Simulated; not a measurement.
## Optical spectrum of GaAs, level by level

Aim: to see which settings the spectrum of GaAs depends on, and what each costs.

Method: DFT, PBE, plane-wave PAW, default files, scalar-relativistic, independent-particle optical response without local fields.

## 1. The structure

The structure is cubic, space group F-43m (No. 216). Conventional cell: a = 5.654 Å, b = 5.654 Å, c = 5.654 Å, α = 90.00°, β = 90.00°, γ = 90.00°. As has 4 Ga at 2.45 Å nearest. Ga has 4 As at 2.45 Å nearest. Farther neighbours are not listed.

## 2. Spectrum

The spectrum is a sum over vertical transitions between filled and empty bands at the fixed density, so many empty bands are needed.

Contents of input.yaml:

```yaml
crystal:
  lattice:
    - [0.0, 2.82685, 2.82685]
    - [2.82685, 0.0, 2.82685]
    - [2.82685, 2.82685, 0.0]
  atoms:
    - { symbol: As, position: [0.75, 0.75, 0.75] }
    - { symbol: Ga, position: [0.0, 0.0, 0.0] }
kpoints:
  mp_grid: { grid: [7, 7, 7] }
scf:
  occupations: { method: fixed }
hamiltonian:
  xc: pbe
  pseudopotentials: { kind: paw }
output:
  optics:
    e_range: [0, 22]
    de: 0.05
    sigma: 0.15
    nscf_kmesh: { grid: [12, 12, 12] }
    bands: { spectra_wanted_up_to: 22 }
```

Command:

```bash
$ dft run input.yaml --threads 4 --pin off --max-ram 8192MiB --backend cpu --events-out ev --progress --plain --runs-dir out
```

Numbers of over 12 decimals in the logs are rounded to 6 here.

The log of the run:

```text
[...]
Crystal: 2 atoms, lattice volume = 45.179 Å³
Basis set: ecut = 420 eV, 893 PW (Γ)
Bands: 18, of which v1, the nominal top of the filled ones, is band 14 counted from 1 (13 counted from 0)
[...]
Space group: F-43m (ITA 216), of the structure as read, at distance tolerance 3.6e-5 Å
k-points: 20 of 343 (time reversal used)
[...]
preconditioner: auto → none  [insulator: Δε(μ)=0.507 eV  Ē_g=15.484 eV  n_scr=14 (ndim 8)  ℏωp=23.4 eV  f_vac=0.086  ε∞_Penn≈3.3]
[...]
SCF 1 converged in 8 iterations: F = -8639.828238 eV  dr2 = 8.40e-12
[...]
SCF converged after 8 iterations
Free energy (F): -8639.828238 eV
[...]
Fermi energy:    8.186365 eV
[...]
(head of the table of spectra)
# eps_inf(xx yy zz) = 14.211352 14.211352 14.211352
# eps_inf_bands = all
# eps_inf_summed_bands(xx yy zz) = 14.158147 14.158147 14.158147
# eps_inf_completed(xx yy zz) = 14.211352 14.211352 14.211352
# k_sum = mesh_cells
# eps2_relative_error = 0.0013
# eps_inf_relative_error = 0.0037
# f_sum_n_eff(xx yy zz) = 10.694699 10.694699 10.694699 of n_electrons = 28.000000
# f_sum_n_eff_momentum_only(xx yy zz) = 9.079261 9.079261 9.079261
# n_bands = 41
# n_bands_set_by = photon_energy
# valid_up_to_ev = 33.919931
# evaluated_top_ev = 75.600000
# all_electron_strengths = true
# band_completion = completed
# lanczos_steps = 6
# wanted_up_to_ev = 22.000000
# change_inside_cells = 0.0001 (estimated)
```

Elapsed: 8.2 s, on 4 threads of Intel Xeon Platinum 8488C (Sapphire Rapids), shared host; peak memory 0.83 GiB; 30 s of CPU time.

Read-outs, printed or worked out from the files:

- electronic dielectric constant ε∞, mean over x, y and z (by symmetry where fewer were run): 14.21
- absorption onset, first axis (α over 10⁴ cm⁻¹, or the direct gap if that lies higher): 0.7018 eV
- main peak of Im epsilon, first axis: 4.238 eV
- centre of weight of the strongest loss peak in the window: 15.76 eV
- photocurrent from vertical transitions in a film 500 nm thick on a perfect mirror (two passes), AM1.5G, no front reflection, all carriers collected: 58.73 mA/cm²
- least direct gap on the mesh: 0.5148 eV
- bands summed: 41
- spectra valid up to: 33.92 eV
- program's estimate of the k-sum error in Im epsilon: 0.13 %
- electrons in the f-sum: 10.69

The Im ε, any direction has structure finer than the step of the table below, so its rows give means over 1 eV, whole bins alone (the curve runs from 0 to 22 eV). Peaks (eV: height): 2.3: 16.4, 4.2: 34.4.

Table of Im ε, any direction by photon energy; means over each step:

```
photon energy (eV)  Im ε, any direction
                 1                 1.53
                 2                 8.69
                 3                 11.7
                 4                 22.7
                 5                 12.3
                 6                 8.33
                 7                 3.96
                 8                 2.42
                 9                 1.95
                10                 1.23
                11                0.869
                12                0.560
                13                0.443
                14                0.355
                15                0.273
                16                0.243
                17                0.250
                18                0.199
                19                0.229
                20                0.214
                21                0.172
```

## 3. Sum at the mesh points, 11×11×11

Without k·p interpolation the sum runs over the mesh points alone, as most programs do it; it is cheaper and noisier.

input.yaml, as its differences from that of step 2:

```diff
@@ -20,3 +20,4 @@
     sigma: 0.15
-    nscf_kmesh: { grid: [12, 12, 12] }
+    nscf_kmesh: { grid: [11, 11, 11] }
+    kdotp_interpolation: "off"
     bands: { spectra_wanted_up_to: 22 }
```

The log of the run:

```text
[...]
Crystal: 2 atoms, lattice volume = 45.179 Å³
Basis set: ecut = 420 eV, 893 PW (Γ)
Bands: 18, of which v1, the nominal top of the filled ones, is band 14 counted from 1 (13 counted from 0)
[...]
k-points: 20 of 343 (time reversal used)
[...]
SCF 1 converged in 8 iterations: F = -8639.828238 eV  dr2 = 8.40e-12
[...]
SCF converged after 8 iterations
Free energy (F): -8639.828238 eV
[...]
Fermi energy:    8.186365 eV
[...]
(head of the table of spectra)
# eps_inf(xx yy zz) = 20.026662 20.026662 20.026662
# eps_inf_bands = all
# eps_inf_summed_bands(xx yy zz) = 19.973445 19.973445 19.973445
# eps_inf_completed(xx yy zz) = 20.026662 20.026662 20.026662
# k_sum = mesh_points (output.optics.kdotp_interpolation: off)
# eps_inf_relative_error = 0.4110
# f_sum_n_eff(xx yy zz) = 10.757937 10.757937 10.757937 of n_electrons = 28.000000
# f_sum_n_eff_momentum_only(xx yy zz) = 9.171078 9.171078 9.171078
# n_bands = 41
# n_bands_set_by = photon_energy
# valid_up_to_ev = 34.024247
# evaluated_top_ev = 75.600000
# all_electron_strengths = true
# band_completion = completed
# lanczos_steps = 6
# wanted_up_to_ev = 22.000000
```

The job ended after 3.5 s (4 threads; peak memory 0.5 GiB; 12 s of CPU time).

This step gave:

- electronic dielectric constant ε∞, mean over x, y and z (by symmetry where fewer were run): 20.03
- centre of weight of the strongest loss peak in the window: 15.75 eV
- spectra valid up to: 34.02 eV
- electrons in the f-sum: 10.76

The sum runs over mesh points 0.17 Å⁻¹ apart with no interpolation, so peaks are partly noise of the mesh and static values carry its error.

The Im ε has structure finer than the step of the table below, so its rows give means over 1 eV, whole bins alone (the curve runs from 0 to 22 eV). Peaks (eV: height): base run 2.3: 16.4, 4.2: 34.4; sum at the mesh points, 11×11×11 0.5: 17.1, 1.6: 8.34, 2.1: 26.9, 3.1: 13.8, 4.1: 40.1, 5.0: 25.9.

The runs together. Im ε against photon energy; means over each step:

| photon energy (eV) | base run | sum at the mesh points, 11×11×11 |
| --- | --- | --- |
| 1 | 1.53 | 3.27 |
| 2 | 8.69 | 10.2 |
| 3 | 11.7 | 11.1 |
| 4 | 22.7 | 21.8 |
| 5 | 12.3 | 14.2 |
| 6 | 8.33 | 7.14 |
| 7 | 3.96 | 4.53 |
| 8 | 2.42 | 2.29 |
| 9 | 1.95 | 2.04 |
| 10 | 1.23 | 1.11 |
| 11 | 0.869 | 0.917 |
| 12 | 0.560 | 0.575 |
| 13 | 0.443 | 0.437 |
| 14 | 0.355 | 0.350 |
| 15 | 0.273 | 0.278 |
| 16 | 0.243 | 0.248 |
| 17 | 0.250 | 0.243 |
| 18 | 0.199 | 0.200 |
| 19 | 0.229 | 0.221 |
| 20 | 0.214 | 0.227 |
| 21 | 0.172 | 0.173 |

ε∞ goes from 14.2 to 20.0, the least direct gap stays at 0.515 eV and the centre of weight of the strongest loss peak stays at 15.8 eV, in 43 % of the base run's time.

## 4. Norm-conserving files

Norm-conserving potentials need a higher cutoff and treat the core region otherwise than PAW, so they check the potentials.

This step: DFT, PBE, plane waves, norm-conserving files, scalar-relativistic, independent-particle optical response without local fields.

input.yaml, the sections that differ from step 3:

```yaml
hamiltonian:
  xc: pbe
  pseudopotentials: { kind: nc }
output:
  optics:
    e_range: [0, 22]
    de: 0.05
    sigma: 0.15
    nscf_kmesh: { grid: [12, 12, 12] }
    bands: { spectra_wanted_up_to: 22 }
# crystal, kpoints, scf: as in step 3
```

The log of the run:

```text
[...]
Crystal: 2 atoms, lattice volume = 45.179 Å³
Basis set: ecut = 1142.878222 eV, 3839 PW (Γ)
Bands: 18, of which v1, the nominal top of the filled ones, is band 14 counted from 1 (13 counted from 0)
[...]
k-points: 20 of 343 (time reversal used)
[...]
SCF 1 converged in 7 iterations: F = -4967.829229 eV  dr2 = 1.83e-8
[...]
SCF converged after 7 iterations
Free energy (F): -4967.829229 eV
[...]
Fermi energy:    8.802515 eV
[...]
(head of the table of spectra)
# eps_inf(xx yy zz) = 14.220973 14.220973 14.220973
# eps_inf_bands = all
# eps_inf_summed_bands(xx yy zz) = 14.134995 14.134995 14.134995
# eps_inf_completed(xx yy zz) = 14.220973 14.220973 14.220973
# k_sum = mesh_cells
# eps2_relative_error = 0.0013
# eps_inf_relative_error = 0.0037
# f_sum_n_eff(xx yy zz) = 12.584966 12.584966 12.584966 of n_electrons = 28.000000
# f_sum_n_eff_momentum_only(xx yy zz) = 9.658401 9.658401 9.658401
# n_bands = 42
# n_bands_set_by = photon_energy
# valid_up_to_ev = 33.964265
# evaluated_top_ev = 76.500000
# band_completion = completed
# lanczos_steps = 11
# wanted_up_to_ev = 22.000000
# change_inside_cells = 0.0001 (estimated)
```

The job ended after 18 s (4 threads; peak memory 1.2 GiB; 71 s of CPU time).

Numbers from this step:

- electronic dielectric constant ε∞, mean over x, y and z (by symmetry where fewer were run): 14.22
- absorption onset, first axis (α over 10⁴ cm⁻¹, or the direct gap if that lies higher): 0.7005 eV
- main peak of Im epsilon, first axis: 4.239 eV
- centre of weight of the strongest loss peak in the window: 15.06 eV
- photocurrent from vertical transitions in a film 500 nm thick on a perfect mirror (two passes), AM1.5G, no front reflection, all carriers collected: 58.78 mA/cm²
- least direct gap on the mesh: 0.5130 eV
- bands summed: 42
- spectra valid up to: 33.96 eV
- electrons in the f-sum: 12.58

The Im ε has structure finer than the step of the table below, so its rows give means over 1 eV, whole bins alone (the curve runs from 0 to 22 eV). Peaks (eV: height): base run 2.3: 16.4, 4.2: 34.4; norm-conserving files 2.3: 16.3, 4.2: 34.2.

The runs together. Table of Im ε by photon energy; means over each step:

```csv
photon energy (eV),base run,norm-conserving files
1,1.53,1.53
2,8.69,8.68
3,11.7,11.6
4,22.7,22.6
5,12.3,12.2
6,8.33,8.28
7,3.96,3.93
8,2.42,2.40
9,1.95,1.92
10,1.23,1.20
11,0.869,0.850
12,0.560,0.546
13,0.443,0.433
14,0.355,0.348
15,0.273,0.264
16,0.243,0.237
17,0.250,0.282
18,0.199,0.230
19,0.229,0.303
20,0.214,0.289
21,0.172,0.236
```

ε∞ stays at 14.2, the least direct gap goes from 0.515 to 0.513 eV, the onset hardly moves (0.7018 to 0.7005 eV) and the main peak stays at 4.24 eV, at 2.2 times the base run's time.

## 5. All-electron LAPW

An all-electron basis checks the pseudopotential approximation; it sums at mesh points, without interpolation.

This step: DFT, PBE, all-electron LAPW, scalar-relativistic, independent-particle optical response without local fields.

input.yaml, as its differences from that of step 4:

```diff
@@ -14,3 +14,3 @@
   xc: pbe
-  pseudopotentials: { kind: nc }
+  pseudopotentials: { kind: all_electron, lapw: {} }
 output:
```

The log of the run:

```text
[...]
Crystal: 2 atoms, lattice volume = 45.179 Å³
Basis set: ecut = 367.456565 eV, 725 PW (Γ), exchange–correlation at level 2
Bands: 27, of which v1, the nominal top of the filled ones, is band 22 counted from 1 (21 counted from 0)
[...]
k-points: 20 of 343 (time reversal used)
[...]
SCF 1 converged in 9 iterations: F = -114424.445487 eV  dr2 = 3.36e-12
[...]
SCF converged after 9 iterations
Free energy (F): -114424.445487 eV
[...]
Fermi energy:    9.355959 eV
[...]
(head of the table of spectra)
# eps_inf(xx yy zz) = 18.341080 18.341080 18.341080
# eps_inf_bands = summed_not_served
# eps_inf_summed_bands(xx yy zz) = 18.341080 18.341080 18.341080
# eps_inf_relative_error = 0.3247
# f_sum_n_eff(xx yy zz) = 12.613722 12.613722 12.613722 of n_electrons = 44.000000
# n_bands = 60
# n_bands_set_by = photon_energy
# valid_up_to_ev = 40.999407
# evaluated_top_ev = 233.100000
```

The job ended after 12 s (4 threads; peak memory 0.56 GiB).

This step gave:

| Property | Result |
| --- | --- |
| electronic dielectric constant ε∞, mean over x, y and z (by symmetry where fewer were run) | 18.34 |
| centre of weight of the strongest loss peak in the window | 16.05 eV |
| least direct gap on the mesh | 0.5202 eV |
| bands summed | 60 |
| spectra valid up to | 41.00 eV |
| electrons in the f-sum | 12.61 |

The sum runs over mesh points 0.16 Å⁻¹ apart with no interpolation, so peaks are partly noise of the mesh and static values carry its error.

The Im ε has structure finer than the step of the table below, so its rows give means over 1 eV, whole bins alone (the curve runs from 0 to 22 eV). Peaks (eV: height): base run 2.3: 16.4, 4.2: 34.4; all-electron LAPW 0.5: 12.8, 1.4: 6.78, 2.1: 22.0, 3.0: 13.6, 4.2: 30.8, 4.7: 24.0, 6.5: 8.96.

The runs together. Im ε against photon energy; means over each step:

```csv
photon energy (eV),base run,all-electron LAPW
1,1.53,3.09
2,8.69,9.21
3,11.7,11.2
4,22.7,21.0
5,12.3,14.9
6,8.33,7.43
7,3.96,4.24
8,2.42,2.48
9,1.95,2.00
10,1.23,1.17
11,0.869,0.886
12,0.560,0.589
13,0.443,0.437
14,0.355,0.364
15,0.273,0.272
16,0.243,0.237
17,0.250,0.257
18,0.199,0.195
19,0.229,0.236
20,0.214,0.212
21,0.172,0.162
```

ε∞ goes from 14.2 to 18.3, the least direct gap goes from 0.515 to 0.520 eV and the centre of weight of the strongest loss peak goes from 15.8 to 16.0 eV, at 1.4 times the base run's time. This run lacks the estimate for the higher bands; the summed bands alone gave 14.2 in the other. Part of this change is the error of a sum at mesh points without interpolation, not the method.

## 6. Runs side by side

Times are for 4 threads of Intel Xeon Platinum 8488C (Sapphire Rapids), shared host. Results by setting:

| no. | run | electronic dielectric constant ε∞, mean over x, y and z (by symmetry where fewer were run) | centre of weight of the strongest loss peak in the window (eV) | least direct gap on the mesh (eV) | time | memory (GiB) |
| --- | --- | --- | --- | --- | --- | --- |
| 1 | spectrum | 14.21 | 15.76 | 0.5148 | 8.2 s | 0.83 |
| 2 | sum at the mesh points, 11×11×11 (k not converged) | 20.03 | 15.75 | 0.5148 | 3.5 s | 0.5 |
| 3 | norm-conserving files | 14.22 | 15.06 | 0.5130 | 18 s | 1.2 |
| 4 | all-electron LAPW (k not converged) | 18.34 | 16.05 | 0.5202 | 12 s | 0.56 |

## 7. What came out

| Property | Result |
| --- | --- |
| electronic dielectric constant ε∞, mean over x, y and z (by symmetry where fewer were run) (independent particles) | 14.2 |
| absorption onset, first axis (α over 10⁴ cm⁻¹, or the direct gap if that lies higher) | 0.702 eV |
| main peak of Im epsilon, first axis | 4.24 eV |
| centre of weight of the strongest loss peak in the window, first axis | 15.8 eV |
| photocurrent from vertical transitions in a film 500 nm thick on a perfect mirror (two passes), AM1.5G, no front reflection, all carriers collected | 58.7 mA/cm² |

In words: ε∞ moves most in “sum at the mesh points, 11×11×11” (+41 %) and “all-electron LAPW” (+30 %, partly through the sum over k). It changes by under 1 % in “norm-conserving files”. The absorption coefficient passes 10⁴ cm⁻¹ at 0.70 eV, in the infrared, so it absorbs across the visible. Across the runs of step 6 the electronic dielectric constant ε∞, mean over x, y and z (by symmetry where fewer were run) runs from 14.2 (spectrum) to 20.0 (sum at the mesh points, 11×11×11 (k not converged)), while the wall time spans a factor of 5.2. Excitons and phonon-assisted transitions are missing, and so are local fields; PBE gaps are as a rule too small, which pulls the onset down and ε∞ up. In the base run ε includes the program's bounded estimate of what the bands above those summed add.

[Logs are printed without paths, hosts, clocks, repeated set-up lines and the standing remarks that a program may print on its own settings, such as how far it seeks lower states.]

[Hosts, paths, dates, database ids (printed as entryN), source tags and the programs' standing remarks are cut or masked in the printed files.]
